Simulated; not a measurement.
# SrCuO2: parallel and opposed starts

Does SrCuO2 prefer parallel or opposed moments?

Program: an electronic-structure code. Level of theory: PBE with U = 6 eV on Cu d; plane-wave spin-polarised DFT, collinear, default PAW files, self-consistent single point. Results are calculated unless marked as measured.

Report form: the programs' logs are mostly left out.

**1. Starting point**

The structure is orthorhombic, space group Cmcm (No. 63). The conventional cell has a = 3.565 Å, b = 16.326 Å, c = 3.921 Å, α = 90.00°, β = 90.00°, γ = 90.00°. Nearest to Sr lie 7 O at 2.50 to 2.65 Å. Cu has 4 O at 1.89 to 1.96 Å nearest. Nearest to O lie 3 Cu at 1.89 to 1.96 Å and 2 Sr at 2.57 Å. O has 1 Cu at 1.91 Å and 5 Sr at 2.50 to 2.65 Å nearest. Farther neighbours and most contacts between anions are not listed.

**2. Order 1, typed as ferro ++**

The density is converged from the given moments; the state reached depends on that start.

All moments start parallel, the simplest order.

Contents of input.yaml:

```yaml
crystal:
  lattice:
    - [1.7825, -8.162995, 0.0]
    - [1.7825, 8.162995, 0.0]
    - [0.0, 0.0, 3.921]
  atoms:
    - { symbol: Sr, position: [0.6686, 0.3314, 0.25] }
    - { symbol: Sr, position: [0.3314, 0.6686, 0.75] }
    - { symbol: Cu, position: [0.939, 0.061, 0.25], spin: 1.0 }
    - { symbol: Cu, position: [0.061, 0.939, 0.75], spin: 1.0 }
    - { symbol: O, position: [0.055, 0.945, 0.25] }
    - { symbol: O, position: [0.945, 0.055, 0.75] }
    - { symbol: O, position: [0.822, 0.178, 0.25] }
    - { symbol: O, position: [0.178, 0.822, 0.75] }
magnetization:
  spin_polarized: true
kpoints:
  mp_grid: { grid: [8, 8, 6] }
hamiltonian:
  xc: pbe
  hubbard: { sites: [{ species: Cu, l: d, u_eff: 6.0 }] }
scf:
  occupations: { method: fermi_dirac, width: 0.1 }
checkpoint:
  write: ground.run
  compress: false
  write_wavefunctions: false
  write_every: 100000
```

Launch:

```console
$ dft run input.yaml --threads 4 --pin off --max-ram 8192MiB --backend cpu --events-out ev --progress --plain --runs-dir out
```

The job ended after 24 s (4 threads of Arm Neoverse V2, shared host; peak memory 1 GiB).

The site moment vanishes on all atoms.

The run ends non-magnetic by the rule used here (no moment over 0.15 μB; the largest is 0.000).

**3. Order 2, typed as antiferro q=(0,0,1/2) +−+−**

Wavevectors q are in fractions of the reciprocal vectors of the first cell as typed.

Opposed moments come next; the k mesh has the same density, so that energies compare.

This order needs a doubled cell of 16 atoms.

Contents of input.yaml:

```yaml
crystal:
  lattice:
    - [1.7825, -8.162995, 0.0]
    - [1.7825, 8.162995, 0.0]
    - [0.0, 0.0, 7.842]
  atoms:
    - { symbol: Sr, position: [0.6686, 0.3314, 0.125] }
    - { symbol: Sr, position: [0.6686, 0.3314, 0.625] }
    - { symbol: Sr, position: [0.3314, 0.6686, 0.375] }
    - { symbol: Sr, position: [0.3314, 0.6686, 0.875] }
    - { symbol: Cu, position: [0.939, 0.061, 0.125], spin: 1.0 }
    - { symbol: Cu, position: [0.939, 0.061, 0.625], spin: -1.0 }
    - { symbol: Cu, position: [0.061, 0.939, 0.375], spin: 1.0 }
    - { symbol: Cu, position: [0.061, 0.939, 0.875], spin: -1.0 }
    - { symbol: O, position: [0.055, 0.945, 0.125] }
    - { symbol: O, position: [0.055, 0.945, 0.625] }
    - { symbol: O, position: [0.945, 0.055, 0.375] }
    - { symbol: O, position: [0.945, 0.055, 0.875] }
    - { symbol: O, position: [0.822, 0.178, 0.125] }
    - { symbol: O, position: [0.822, 0.178, 0.625] }
    - { symbol: O, position: [0.178, 0.822, 0.375] }
    - { symbol: O, position: [0.178, 0.822, 0.875] }
magnetization:
  spin_polarized: true
kpoints:
  mp_grid: { grid: [8, 8, 3] }
hamiltonian:
  xc: pbe
  hubbard: { sites: [{ species: Cu, l: d, u_eff: 6.0 }] }
scf:
  occupations: { method: fermi_dirac, width: 0.1 }
checkpoint:
  write: ground.run
  compress: false
  write_wavefunctions: false
  write_every: 100000
output:
  write_density: true
  write_potential: true
  elf: true
  volumetric_format: npy
```

Elapsed: 49 s, on 4 threads; peak memory 2.2 GiB.

Site moment by atom:

| atom | site moment (μB) |
| --- | --- |
| Sr1 | 0.004 |
| Sr2 | -0.004 |
| Sr3 | 0.004 |
| Sr4 | -0.004 |
| Cu5 | 0.501 |
| Cu6 | -0.501 |
| Cu7 | 0.501 |
| Cu8 | -0.501 |
| O9 | 0.065 |
| O10 | -0.065 |
| O11 | 0.065 |
| O12 | -0.065 |
| O13 | 0.062 |
| O14 | -0.062 |
| O15 | 0.062 |
| O16 | -0.062 |

The run ends antiferromagnetic, with moments up to 0.501 μB, 33.2 meV an atom below the first run in free energy.

**4. Order 3, typed as antiferro q=(0,1/2,0) +−+−**

A self-consistent run from these starting moments shows which magnetic state they lead to.

The shells start from the occupation matrices of the lowest run so far, in the hope that the orders share one orbital state.

The cell is doubled to 16 atoms to hold this order.

This run holds the same structure in another cell (b 8.355 → 16.711 Å, c 7.842 → 3.921 Å).

Contents of input.yaml:

```yaml
crystal:
  lattice:
    - [1.7825, -8.162995, 0.0]
    - [3.565, 16.32599, 0.0]
    - [0.0, 0.0, 3.921]
  atoms:
    - { symbol: Sr, position: [0.6686, 0.1657, 0.25] }
    - { symbol: Sr, position: [0.6686, 0.6657, 0.25] }
    - { symbol: Sr, position: [0.3314, 0.3343, 0.75] }
    - { symbol: Sr, position: [0.3314, 0.8343, 0.75] }
    - { symbol: Cu, position: [0.939, 0.0305, 0.25], spin: 1.0 }
    - { symbol: Cu, position: [0.939, 0.5305, 0.25], spin: -1.0 }
    - { symbol: Cu, position: [0.061, 0.4695, 0.75], spin: 1.0 }
    - { symbol: Cu, position: [0.061, 0.9695, 0.75], spin: -1.0 }
    - { symbol: O, position: [0.055, 0.4725, 0.25] }
    - { symbol: O, position: [0.055, 0.9725, 0.25] }
    - { symbol: O, position: [0.945, 0.0275, 0.75] }
    - { symbol: O, position: [0.945, 0.5275, 0.75] }
    - { symbol: O, position: [0.822, 0.089, 0.25] }
    - { symbol: O, position: [0.822, 0.589, 0.25] }
    - { symbol: O, position: [0.178, 0.411, 0.75] }
    - { symbol: O, position: [0.178, 0.911, 0.75] }
magnetization:
  spin_polarized: true
kpoints:
  mp_grid: { grid: [8, 4, 6] }
hamiltonian:
  xc: pbe
  hubbard:
    occupation_matrices:
      a2_more:
        matrix:
          - [0.9767, 0.0, 0.0001, -0.0048, 0.0]
          - [0.0, 0.998, 0.0, 0.0, 0.0]
          - [0.0001, 0.0, 0.9971, 0.0, 0.0]
          - [-0.0048, 0.0, 0.0, 0.9718, 0.0]
          - [0.0, 0.0, 0.0, 0.0, 0.9975]
      a2_less:
        matrix:
          - [0.6378, 0.0, 0.0006, -0.2087, 0.0]
          - [0.0, 0.998, 0.0, 0.0, 0.0]
          - [0.0006, 0.0, 0.9973, 0.0003, 0.0]
          - [-0.2087, 0.0, 0.0003, 0.845, 0.0]
          - [0.0, 0.0, 0.0, 0.0, 0.9975]
      a3_more:
        matrix:
          - [0.9767, 0.0, 0.0001, -0.0048, 0.0]
          - [0.0, 0.998, 0.0, 0.0, 0.0]
          - [0.0001, 0.0, 0.9971, 0.0, 0.0]
          - [-0.0048, 0.0, 0.0, 0.9718, 0.0]
          - [0.0, 0.0, 0.0, 0.0, 0.9975]
      a3_less:
        matrix:
          - [0.6378, 0.0, 0.0006, -0.2087, 0.0]
          - [0.0, 0.998, 0.0, 0.0, 0.0]
          - [0.0006, 0.0, 0.9973, 0.0003, 0.0]
          - [-0.2087, 0.0, 0.0003, 0.845, 0.0]
          - [0.0, 0.0, 0.0, 0.0, 0.9975]
    sites:
      - { site: 4, l: d, u_eff: 6.0, starting_ns: [{ spin: up, occupation_matrix: a2_more }, { spin: down, occupation_matrix: a2_less }] }
      - { site: 5, l: d, u_eff: 6.0, starting_ns: [{ spin: up, occupation_matrix: a2_less }, { spin: down, occupation_matrix: a2_more }] }
      - { site: 6, l: d, u_eff: 6.0, starting_ns: [{ spin: up, occupation_matrix: a3_more }, { spin: down, occupation_matrix: a3_less }] }
      - { site: 7, l: d, u_eff: 6.0, starting_ns: [{ spin: up, occupation_matrix: a3_less }, { spin: down, occupation_matrix: a3_more }] }
scf:
  occupations: { method: fermi_dirac, width: 0.1 }
  lower_state_search: "off"
checkpoint:
  write: ground.run
  compress: false
  write_wavefunctions: false
  write_every: 100000
```

It took 67 s on 4 threads; peak memory 3.2 GiB; 4.4 min of CPU time.

Site moment by atom:

```csv
atom,site moment (μB)
Sr1,0.002
Sr2,-0.002
Sr3,0.002
Sr4,-0.002
Cu5,0.417
Cu6,-0.417
Cu7,0.417
Cu8,-0.417
O9,0.058
O10,-0.058
O11,0.058
O12,-0.058
O13,0.053
O14,-0.053
O15,0.053
O16,-0.053
```

The run ends antiferromagnetic, with moments up to 0.417 μB, 7.29 meV an atom above the first run in free energy.

**5. Run 4 (antiferro +−)**

To compare like with like, the orbital state of the lowest run so far is carried over.

Contents of input.yaml:

```yaml
crystal:
  lattice:
    - [1.7825, -8.162995, 0.0]
    - [1.7825, 8.162995, 0.0]
    - [0.0, 0.0, 3.921]
  atoms:
    - { symbol: Sr, position: [0.6686, 0.3314, 0.25] }
    - { symbol: Sr, position: [0.3314, 0.6686, 0.75] }
    - { symbol: Cu, position: [0.939, 0.061, 0.25], spin: 1.0 }
    - { symbol: Cu, position: [0.061, 0.939, 0.75], spin: -1.0 }
    - { symbol: O, position: [0.055, 0.945, 0.25] }
    - { symbol: O, position: [0.945, 0.055, 0.75] }
    - { symbol: O, position: [0.822, 0.178, 0.25] }
    - { symbol: O, position: [0.178, 0.822, 0.75] }
magnetization:
  spin_polarized: true
kpoints:
  mp_grid: { grid: [8, 8, 6] }
hamiltonian:
  xc: pbe
  hubbard:
    occupation_matrices:
      a2_more:
        matrix:
          - [0.9767, 0.0, 0.0001, -0.0048, 0.0]
          - [0.0, 0.998, 0.0, 0.0, 0.0]
          - [0.0001, 0.0, 0.9971, 0.0, 0.0]
          - [-0.0048, 0.0, 0.0, 0.9718, 0.0]
          - [0.0, 0.0, 0.0, 0.0, 0.9975]
      a2_less:
        matrix:
          - [0.6378, 0.0, 0.0006, -0.2087, 0.0]
          - [0.0, 0.998, 0.0, 0.0, 0.0]
          - [0.0006, 0.0, 0.9973, 0.0003, 0.0]
          - [-0.2087, 0.0, 0.0003, 0.845, 0.0]
          - [0.0, 0.0, 0.0, 0.0, 0.9975]
      a3_more:
        matrix:
          - [0.9767, 0.0, 0.0001, -0.0048, 0.0]
          - [0.0, 0.998, 0.0, 0.0, 0.0]
          - [0.0001, 0.0, 0.9971, 0.0, 0.0]
          - [-0.0048, 0.0, 0.0, 0.9718, 0.0]
          - [0.0, 0.0, 0.0, 0.0, 0.9975]
      a3_less:
        matrix:
          - [0.6378, 0.0, 0.0006, -0.2087, 0.0]
          - [0.0, 0.998, 0.0, 0.0, 0.0]
          - [0.0006, 0.0, 0.9973, 0.0003, 0.0]
          - [-0.2087, 0.0, 0.0003, 0.845, 0.0]
          - [0.0, 0.0, 0.0, 0.0, 0.9975]
    sites:
      - { site: 2, l: d, u_eff: 6.0, starting_ns: [{ spin: up, occupation_matrix: a2_more }, { spin: down, occupation_matrix: a2_less }] }
      - { site: 3, l: d, u_eff: 6.0, starting_ns: [{ spin: up, occupation_matrix: a3_less }, { spin: down, occupation_matrix: a3_more }] }
scf:
  occupations: { method: fermi_dirac, width: 0.1 }
  lower_state_search: "off"
checkpoint:
  write: ground.run
  compress: false
  write_wavefunctions: false
  write_every: 100000
```

Elapsed: 60 s, on 4 threads; peak memory 1.2 GiB; 4 min of CPU time.

The run ends antiferromagnetic, with moments up to 0.419 μB, 7.26 meV an atom above the first run in free energy.

**6. Start 5: antiferro q=(0,1/2,0) +−−+**

To compare like with like, the orbital state of the lowest run so far is carried over.

The cell is doubled to 16 atoms to hold this order.

Contents of input.yaml:

```yaml
crystal:
  lattice:
    - [1.7825, -8.162995, 0.0]
    - [3.565, 16.32599, 0.0]
    - [0.0, 0.0, 3.921]
  atoms:
    - { symbol: Sr, position: [0.6686, 0.1657, 0.25] }
    - { symbol: Sr, position: [0.6686, 0.6657, 0.25] }
    - { symbol: Sr, position: [0.3314, 0.3343, 0.75] }
    - { symbol: Sr, position: [0.3314, 0.8343, 0.75] }
    - { symbol: Cu, position: [0.939, 0.0305, 0.25], spin: 1.0 }
    - { symbol: Cu, position: [0.939, 0.5305, 0.25], spin: -1.0 }
    - { symbol: Cu, position: [0.061, 0.4695, 0.75], spin: -1.0 }
    - { symbol: Cu, position: [0.061, 0.9695, 0.75], spin: 1.0 }
    - { symbol: O, position: [0.055, 0.4725, 0.25] }
    - { symbol: O, position: [0.055, 0.9725, 0.25] }
    - { symbol: O, position: [0.945, 0.0275, 0.75] }
    - { symbol: O, position: [0.945, 0.5275, 0.75] }
    - { symbol: O, position: [0.822, 0.089, 0.25] }
    - { symbol: O, position: [0.822, 0.589, 0.25] }
    - { symbol: O, position: [0.178, 0.411, 0.75] }
    - { symbol: O, position: [0.178, 0.911, 0.75] }
magnetization:
  spin_polarized: true
kpoints:
  mp_grid: { grid: [8, 4, 6] }
hamiltonian:
  xc: pbe
  hubbard:
    occupation_matrices:
      a2_more:
        matrix:
          - [0.9767, 0.0, 0.0001, -0.0048, 0.0]
          - [0.0, 0.998, 0.0, 0.0, 0.0]
          - [0.0001, 0.0, 0.9971, 0.0, 0.0]
          - [-0.0048, 0.0, 0.0, 0.9718, 0.0]
          - [0.0, 0.0, 0.0, 0.0, 0.9975]
      a2_less:
        matrix:
          - [0.6378, 0.0, 0.0006, -0.2087, 0.0]
          - [0.0, 0.998, 0.0, 0.0, 0.0]
          - [0.0006, 0.0, 0.9973, 0.0003, 0.0]
          - [-0.2087, 0.0, 0.0003, 0.845, 0.0]
          - [0.0, 0.0, 0.0, 0.0, 0.9975]
      a3_more:
        matrix:
          - [0.9767, 0.0, 0.0001, -0.0048, 0.0]
          - [0.0, 0.998, 0.0, 0.0, 0.0]
          - [0.0001, 0.0, 0.9971, 0.0, 0.0]
          - [-0.0048, 0.0, 0.0, 0.9718, 0.0]
          - [0.0, 0.0, 0.0, 0.0, 0.9975]
      a3_less:
        matrix:
          - [0.6378, 0.0, 0.0006, -0.2087, 0.0]
          - [0.0, 0.998, 0.0, 0.0, 0.0]
          - [0.0006, 0.0, 0.9973, 0.0003, 0.0]
          - [-0.2087, 0.0, 0.0003, 0.845, 0.0]
          - [0.0, 0.0, 0.0, 0.0, 0.9975]
    sites:
      - { site: 4, l: d, u_eff: 6.0, starting_ns: [{ spin: up, occupation_matrix: a2_more }, { spin: down, occupation_matrix: a2_less }] }
      - { site: 5, l: d, u_eff: 6.0, starting_ns: [{ spin: up, occupation_matrix: a2_less }, { spin: down, occupation_matrix: a2_more }] }
      - { site: 6, l: d, u_eff: 6.0, starting_ns: [{ spin: up, occupation_matrix: a3_less }, { spin: down, occupation_matrix: a3_more }] }
      - { site: 7, l: d, u_eff: 6.0, starting_ns: [{ spin: up, occupation_matrix: a3_more }, { spin: down, occupation_matrix: a3_less }] }
scf:
  occupations: { method: fermi_dirac, width: 0.1 }
  lower_state_search: "off"
checkpoint:
  write: ground.run
  compress: false
  write_wavefunctions: false
  write_every: 100000
```

Elapsed: 72 s, on 4 threads; peak memory 3.2 GiB; 4.7 min of CPU time.

The run ends antiferromagnetic, with moments up to 0.412 μB, 6.56 meV an atom above the first run in free energy.

(Continued in part 2 of 2.)

[Logs and program files are shortened in this print: banners, set-up blocks, solver, clock and traceback lines can be left out without a mark of their own.]

[Logs are printed without paths, hosts, clocks, repeated set-up lines and the standing remarks that a program may print on its own settings, such as how far it seeks lower states.]

[Hosts, paths, dates, database ids (printed as entryN), source tags and the programs' standing remarks are cut or masked in the printed files.]

[Where a cell is said to come from a database of computed structures, the database is the Materials Project.]
